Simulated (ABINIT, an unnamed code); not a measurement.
Planning a run of ABINIT 10.8.3 on CsHgF3 (Pm-3m). The input:

```
acell 3*1.0 Angstrom
rprim 
  4.570000000000 0.000000000000 0.000000000000
  0.000000000000 4.570000000000 0.000000000000
  0.000000000000 0.000000000000 4.570000000000
ntypat 3
znucl 55 80 9
natom 5
typat 1 2 3 3 3
xred 
  0.000000000000 0.000000000000 0.000000000000
  0.500000000000 0.500000000000 0.500000000000
  0.000000000000 0.500000000000 0.500000000000
  0.500000000000 0.000000000000 0.500000000000
  0.500000000000 0.500000000000 0.000000000000
pp_dirpath "pseudos"
pseudos "Cs.upf, Hg.upf, F.upf"
ecut 36
ngkpt 4 4 4
nshiftk 1
shiftk 0 0 0
kptopt 1
chksymbreak 0
nband 31
occopt 1
tolvrs 1e-10
nstep 60
prtwf 0
optforces 0
optstress 0
indata_prefix "in"
outdata_prefix "out"
tmpdata_prefix "tmp"
```

```sh
OMP_NUM_THREADS=1 mpirun -n 4 abinit run.abi > log
```

Estimate wall time and host memory on 4 MPI ranks of Arm Neoverse V1, shared host.

It took 35 s; on shared hardware allow 17 s to 70 s. Peak host memory was 0.36 GiB.

[Paths, hosts, dates, memory and timing lines, banners, echoed tables and standing remarks are left out of the program output.]

[Logs are printed without paths, hosts, clocks, repeated set-up lines and the standing remarks that a program may print on its own settings, such as how far it seeks lower states.]

[Runs of the session that timed out or met a known fault of the program may be left out.]

[Hosts, paths, dates, database ids (printed as entryN), source tags and the programs' standing remarks are cut or masked in the printed files.]

[G0W0 gaps are taken among the corrected bands and points alone; a level outside them can change the order at an edge.]

[Where the unnamed code stands beside ABINIT at settings called matched, ABINIT's density can come from a denser mesh and the files from another edition; pairs whose starting gaps differed by over 0.03 eV were left out, so agreement reads better than it is.]
